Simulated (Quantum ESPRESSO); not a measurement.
# Collinear magnetic orders of NiPSe3 with Quantum ESPRESSO, part 2 of 2

Aim: find out which collinear order of NiPSe3 costs least.

Quantum ESPRESSO 7.5; LDA; plane waves with GBRV 1.5 LDA potentials, no spin-orbit coupling.

So far, absolute magnetization (μB): step 3 (start 2: antiferro +−) 1.53.

### Step 5. The lowest state again, with its states saved

File pw.in:

```
&CONTROL
  calculation = 'scf'
  prefix = 'pwscf'
  outdir = './tmp'
  pseudo_dir = './pseudo'
  disk_io = 'low'
/
&SYSTEM
  ibrav = 0
  celldm(1) = 8
  nat = 10
  ntyp = 4
  ecutwfc = 40
  ecutrho = 280
  nbnd = 59
  occupations = 'smearing'
  smearing = 'fd'
  degauss = 0.00367493
  nspin = 2
  starting_magnetization(1) = 0.1111
  starting_magnetization(2) = -0.1111
  starting_magnetization(3) = 0
  starting_magnetization(4) = 0
/
&ELECTRONS
  conv_thr = 2d-08
  electron_maxstep = 150
  mixing_beta = 0.3
/
ATOMIC_SPECIES
Ni1    58.6934 ni_lda_v1.4.uspp.F.UPF
Ni2    58.6934 ni_lda_v1.4.uspp.F.UPF
P      30.9738 p_lda_v1.5.uspp.F.UPF
Se     78.9710 se_lda_v1.uspp.F.UPF
CELL_PARAMETERS alat
   0.7275873130345   -1.2610132980997    0.0000000000000
   0.7275873130345    1.2610132980997    0.0000000000000
  -0.4836572129840    0.0000000000000    1.5644662278394
ATOMIC_POSITIONS crystal
Ni1     0.3333510000    0.6666490000    0.0000000000
Ni2     0.6666490000    0.3333510000    0.0000000000
P       0.9435870000    0.9435870000    0.8307960000
P       0.0564130000    0.0564130000    0.1692040000
Se      0.2815500000    0.2815500000    0.7688510000
Se      0.7184500000    0.7184500000    0.2311490000
Se      0.9227560000    0.5644540000    0.7689520000
Se      0.5644540000    0.9227560000    0.7689520000
Se      0.0772440000    0.4355460000    0.2310480000
Se      0.4355460000    0.0772440000    0.2310480000
K_POINTS automatic
4 4 4 0 0 0
```

The run is started by

```
$ OMP_NUM_THREADS=1 mpirun -n 4 pw.x -nk 4 -in pw.in > pw.out
```

What it wrote:

```text
     [... lines left out ...]
Program PWSCF v.7.5 starts
     [... lines left out ...]
     number of atoms/cell      =           10
     [... lines left out ...]
     number of electrons       =        82.00
     number of Kohn-Sham states=           59
     kinetic-energy cutoff     =      40.0000  Ry
     charge density cutoff     =     280.0000  Ry
     scf convergence threshold =      2.0E-08
     [... lines left out ...]
      2 Sym. Ops. (no inversion) found
     [... lines left out ...]
     number of k points=    24  Fermi-Dirac smearing, width (Ry)=  0.0037
     [... lines left out ...]
     iteration # 20     ecut=    40.00 Ry     beta= 0.30
     [... lines left out ...]
     Magnetic moment per site  (integrated on atomic sphere of radius R)
     atom   1 (R=0.244)  charge= 16.6414  magn=  0.5470
     atom   2 (R=0.244)  charge= 16.6414  magn= -0.5470
     atom   3 (R=0.218)  charge=  2.5373  magn= -0.0000
     atom   4 (R=0.218)  charge=  2.5373  magn= -0.0000
     atom   5 (R=0.219)  charge=  2.9822  magn=  0.0000
     atom   6 (R=0.219)  charge=  2.9822  magn=  0.0000
     atom   7 (R=0.219)  charge=  2.9820  magn= -0.0007
     atom   8 (R=0.219)  charge=  2.9820  magn=  0.0007
     atom   9 (R=0.219)  charge=  2.9820  magn=  0.0007
     atom  10 (R=0.219)  charge=  2.9820  magn= -0.0007
     [... lines left out ...]
     the Fermi energy is     6.8556 ev
!    total energy              =    -976.72999468 Ry
     estimated scf accuracy    <       0.00000002 Ry
     smearing contrib. (-TS)   =      -0.00267632 Ry
     [... lines left out ...]
     total magnetization       =     0.00 Bohr mag/cell
     absolute magnetization    =     1.53 Bohr mag/cell
     convergence has been achieved in  20 iterations
```

Elapsed: 3.2 min, on 4 MPI ranks of Arm Neoverse V2, shared host; peak memory 1.2 GiB.

This step gave:

* smearing term TS: 0.03641 eV
* magnetization: 0 μB
* absolute magnetization: 1.53 μB
* final state: antiferromagnetic
* largest moment: 0.5470 μB

### Step 6. Löwdin moments

projwfc.x projects the saved states on orthogonalised atomic orbitals of the pseudopotential files.

What it wrote:

```text
[banner, memory and clock lines left out]
Program PROJWFC v.7.5 starts

     [... lines left out ...]
     IMPORTANT: XC functional enforced from input :
     Exchange-correlation= PZ
                           (   1   1   0   0   0   0   0)
     Any further DFT definition will be discarded
     Please, verify this is what you really want

     G-vector sticks info

     Check: negative core charge=   -0.000002

     Gaussian broadening (read from input): ngauss,degauss=   0    0.010000

     Calling projwave ....

  Problem Sizes
  natomwfc =           58
  nbnd     =           59
  nkstot   =           48
  npwx     =         6298
  nkb      =          180

     Atomic states used for projection
     (read from pseudopotential files):

     state #   1: atom   1 (Ni1), wfc  1 (l=0 m= 1)
     state #   2: atom   1 (Ni1), wfc  2 (l=1 m= 1)
     state #   3: atom   1 (Ni1), wfc  2 (l=1 m= 2)
     state #   4: atom   1 (Ni1), wfc  2 (l=1 m= 3)
     state #   5: atom   1 (Ni1), wfc  3 (l=2 m= 1)
     state #   6: atom   1 (Ni1), wfc  3 (l=2 m= 2)
     state #   7: atom   1 (Ni1), wfc  3 (l=2 m= 3)
     state #   8: atom   1 (Ni1), wfc  3 (l=2 m= 4)
     state #   9: atom   1 (Ni1), wfc  3 (l=2 m= 5)
     state #  10: atom   1 (Ni1), wfc  4 (l=0 m= 1)
     state #  11: atom   1 (Ni1), wfc  5 (l=1 m= 1)
     state #  12: atom   1 (Ni1), wfc  5 (l=1 m= 2)
     state #  13: atom   1 (Ni1), wfc  5 (l=1 m= 3)
     state #  14: atom   2 (Ni2), wfc  1 (l=0 m= 1)
     state #  15: atom   2 (Ni2), wfc  2 (l=1 m= 1)
     state #  16: atom   2 (Ni2), wfc  2 (l=1 m= 2)
     state #  17: atom   2 (Ni2), wfc  2 (l=1 m= 3)
     state #  18: atom   2 (Ni2), wfc  3 (l=2 m= 1)
     state #  19: atom   2 (Ni2), wfc  3 (l=2 m= 2)
     state #  20: atom   2 (Ni2), wfc  3 (l=2 m= 3)
     state #  21: atom   2 (Ni2), wfc  3 (l=2 m= 4)
     state #  22: atom   2 (Ni2), wfc  3 (l=2 m= 5)
     state #  23: atom   2 (Ni2), wfc  4 (l=0 m= 1)
     state #  24: atom   2 (Ni2), wfc  5 (l=1 m= 1)
     state #  25: atom   2 (Ni2), wfc  5 (l=1 m= 2)
     state #  26: atom   2 (Ni2), wfc  5 (l=1 m= 3)
     state #  27: atom   3 (P  ), wfc  1 (l=0 m= 1)
     state #  28: atom   3 (P  ), wfc  2 (l=1 m= 1)
     state #  29: atom   3 (P  ), wfc  2 (l=1 m= 2)
     state #  30: atom   3 (P  ), wfc  2 (l=1 m= 3)
     state #  31: atom   4 (P  ), wfc  1 (l=0 m= 1)
     state #  32: atom   4 (P  ), wfc  2 (l=1 m= 1)
     state #  33: atom   4 (P  ), wfc  2 (l=1 m= 2)
     state #  34: atom   4 (P  ), wfc  2 (l=1 m= 3)
     state #  35: atom   5 (Se ), wfc  1 (l=0 m= 1)
     state #  36: atom   5 (Se ), wfc  2 (l=1 m= 1)
     state #  37: atom   5 (Se ), wfc  2 (l=1 m= 2)
     state #  38: atom   5 (Se ), wfc  2 (l=1 m= 3)
     state #  39: atom   6 (Se ), wfc  1 (l=0 m= 1)
     state #  40: atom   6 (Se ), wfc  2 (l=1 m= 1)
     state #  41: atom   6 (Se ), wfc  2 (l=1 m= 2)
     state #  42: atom   6 (Se ), wfc  2 (l=1 m= 3)
     state #  43: atom   7 (Se ), wfc  1 (l=0 m= 1)
     state #  44: atom   7 (Se ), wfc  2 (l=1 m= 1)
     state #  45: atom   7 (Se ), wfc  2 (l=1 m= 2)
     state #  46: atom   7 (Se ), wfc  2 (l=1 m= 3)
     state #  47: atom   8 (Se ), wfc  1 (l=0 m= 1)
     state #  48: atom   8 (Se ), wfc  2 (l=1 m= 1)
     state #  49: atom   8 (Se ), wfc  2 (l=1 m= 2)
     state #  50: atom   8 (Se ), wfc  2 (l=1 m= 3)
     state #  51: atom   9 (Se ), wfc  1 (l=0 m= 1)
     state #  52: atom   9 (Se ), wfc  2 (l=1 m= 1)
     state #  53: atom   9 (Se ), wfc  2 (l=1 m= 2)
     state #  54: atom   9 (Se ), wfc  2 (l=1 m= 3)
     state #  55: atom  10 (Se ), wfc  1 (l=0 m= 1)
     state #  56: atom  10 (Se ), wfc  2 (l=1 m= 1)
     state #  57: atom  10 (Se ), wfc  2 (l=1 m= 2)
     state #  58: atom  10 (Se ), wfc  2 (l=1 m= 3)

 [... projections of the bands left out ...]

Lowdin Charges:

     Atom #   1: total charge =  18.4878, s =  2.5294, p =  7.2693, d =  8.6891,
                 spin up      =   9.5129, s =  1.2657,
[...]
spin up      =   2.2903, p =  1.5583, pz=  0.5537, px=  0.5021, py=  0.5025,
                 spin up      =   2.2903, d =  0.0000, dz2=  0.0000, dxz=  0.0000, dyz=  0.0000, dx2-y2=  0.0000, dxy=  0.0000,
                 spin down    =   2.2903, s =  0.7320,
                 spin down    =   2.2903, p =  1.5583, pz=  0.5537, px=  0.5021, py=  0.5025,
                 spin down    =   2.2903, d =  0.0000, dz2=  0.0000, dxz=  0.0000, dyz=  0.0000, dx2-y2=  0.0000, dxy=  0.0000,
                 polarization =  -0.0000, s = -0.0000, p = -0.0000, d =  0.0000,
     Atom #   5: total charge =   5.8515, s =  1.7905, p =  4.0610, d =  0.0000,
                 spin up      =   2.9258, s =  0.8953,
                 spin up      =   2.9258, p =  2.0305, pz=  0.7843, px=  0.5293, py=  0.7170,
                 spin up      =   2.9258, d =  0.0000, dz2=  0.0000, dxz=  0.0000, dyz=  0.0000, dx2-y2=  0.0000, dxy=  0.0000,
                 spin down    =   2.9258, s =  0.8953,
                 spin down    =   2.9258, p =  2.0305, pz=  0.7843, px=  0.5293, py=  0.7170,
                 spin down    =   2.9258, d =  0.0000, dz2=  0.0000, dxz=  0.0000, dyz=  0.0000, dx2-y2=  0.0000, dxy=  0.0000,
                 polarization =   0.0000, s = -0.0000, p =  0.0000, d =  0.0000,
     Atom #   6: total charge =   5.8515, s =  1.7905, p =  4.0610, d =  0.0000,
                 spin up      =   2.9258, s =  0.8953,
                 spin up      =   2.9258, p =  2.0305, pz=  0.7843, px=  0.5293, py=  0.7170,
                 spin up      =   2.9258, d =  0.0000, dz2=  0.0000, dxz=  0.0000, dyz=  0.0000, dx2-y2=  0.0000, dxy=  0.0000,
                 spin down    =   2.9258, s =  0.8953,
                 spin down    =   2.9258, p =  2.0305, pz=  0.7843, px=  0.5293, py=  0.7170,
                 spin down    =   2.9258, d =  0.0000, dz2=  0.0000, dxz=  0.0000, dyz=  0.0000, dx2-y2=  0.0000, dxy=  0.0000,
                 polarization =   0.0000, s = -0.0000, p =  0.0000, d =  0.0000,
     Atom #   7: total charge =   5.8433, s =  1.7903, p =  4.0530, d =  0.0000,
                 spin up      =   2.9206, s =  0.8952,
                 spin up      =   2.9206, p =  2.0254, pz=  0.7828, px=  0.6662, py=  0.5764,
                 spin up      =   2.9206, d =  0.0000, dz2=  0.0000, dxz=  0.0000, dyz=  0.0000, dx2-y2=  0.0000, dxy=  0.0000,
                 spin down    =   2.9227, s =  0.8951,
                 spin down    =   2.9227, p =  2.0276, pz=  0.7842, px=  0.6702, py=  0.5733,
                 spin down    =   2.9227, d =  0.0000, dz2=  0.0000, dxz=  0.0000, dyz=  0.0000, dx2-y2=  0.0000, dxy=  0.0000,
                 polarization =  -0.0021, s =  0.0001, p = -0.0022, d =  0.0000,
     Atom #   8: total charge =   5.8433, s =  1.7903, p =  4.0530, d =  0.0000,
                 spin up      =   2.9227, s =  0.8951,
                 spin up      =   2.9227, p =  2.0276, pz=  0.7842, px=  0.6702, py=  0.5733,
                 spin up      =   2.9227, d =  0.0000, dz2=  0.0000, dxz=  0.0000, dyz=  0.0000, dx2-y2=  0.0000, dxy=  0.0000,
                 spin down    =   2.9206, s =  0.8952,
                 spin down    =   2.9206, p =  2.0254, pz=  0.7828, px=  0.6662, py=  0.5764,
                 spin down    =   2.9206, d =  0.0000, dz2=  0.0000, dxz=  0.0000, dyz=  0.0000, dx2-y2=  0.0000, dxy=  0.0000,
                 polarization =   0.0021, s = -0.0001, p =  0.0022, d =  0.0000,
     Atom #   9: total charge =   5.8433, s =  1.7903, p =  4.0530, d =  0.0000,
                 spin up      =   2.9227, s =  0.8951,
                 spin up      =   2.9227, p =  2.0276, pz=  0.7842, px=  0.6702, py=  0.5733,
                 spin up      =   2.9227, d =  0.0000, dz2=  0.0000, dxz=  0.0000, dyz=  0.0000, dx2-y2=  0.0000, dxy=  0.0000,
                 spin down    =   2.9206, s =  0.8952,
                 spin down    =   2.9206, p =  2.0254, pz=  0.7828, px=  0.6662, py=  0.5764,
                 spin down    =   2.9206, d =  0.0000, dz2=  0.0000, dxz=  0.0000, dyz=  0.0000, dx2-y2=  0.0000, dxy=  0.0000,
                 polarization =   0.0021, s = -0.0001, p =  0.0022, d =  0.0000,
     Atom #  10: total charge =   5.8433, s =  1.7903, p =  4.0530, d =  0.0000,
                 spin up      =   2.9206, s =  0.8952,
                 spin up      =   2.9206, p =  2.0254, pz=  0.7828, px=  0.6662, py=  0.5764,
                 spin up      =   2.9206, d =  0.0000, dz2=  0.0000, dxz=  0.0000, dyz=  0.0000, dx2-y2=  0.0000, dxy=  0.0000,
                 spin down    =   2.9227, s =  0.8951,
                 spin down    =   2.9227, p =  2.0276, pz=  0.7842, px=  0.6702, py=  0.5733,
                 spin down    =   2.9227, d =  0.0000, dz2=  0.0000, dxz=  0.0000, dyz=  0.0000, dx2-y2=  0.0000, dxy=  0.0000,
                 polarization =  -0.0021, s =  0.0001, p = -0.0022, d =  0.0000,
     Spilling Parameter:   0.0096
```

It took 3.3 s on 4 MPI ranks; peak memory 0.47 GiB.

```tsv
atom	moment in the sphere (μB)	Löwdin moment (μB)	Löwdin charge (e)
Ni1	0.547	0.538	18.488
Ni2	-0.547	-0.538	18.488
P3	0.000	0.000	4.581
P4	0.000	0.000	4.581
Se5	0.000	0.000	5.851
Se6	0.000	0.000	5.851
Se7	-0.001	-0.002	5.843
Se8	0.001	0.002	5.843
Se9	0.001	0.002	5.843
Se10	-0.001	-0.002	5.843
```

### Step 7. Summary of results

* lowest state found: antiferromagnetic (from antiferro +-)
* largest site moment: 0.546 μB
* state without moments: 4.56 meV a seeded atom higher

What this shows: At this level spin polarisation gains little. 1 start lost its moments. The largest moment reads 0.55 μB in the sphere and 0.54 μB by Löwdin projection; a site moment hangs on how space is shared out. This is the lowest of 2 collinear or spinless starts, no proof of the ground state.

[Logs and program files are shortened in this print: banners, set-up blocks, solver, clock and traceback lines can be left out without a mark of their own.]

[Logs are printed without paths, hosts, clocks, repeated set-up lines and the standing remarks that a program may print on its own settings, such as how far it seeks lower states.]

[Hosts, paths, dates, database ids (printed as entryN), source tags and the programs' standing remarks are cut or masked in the printed files.]

[Where a cell is said to come from a database of computed structures, the database is the Materials Project.]
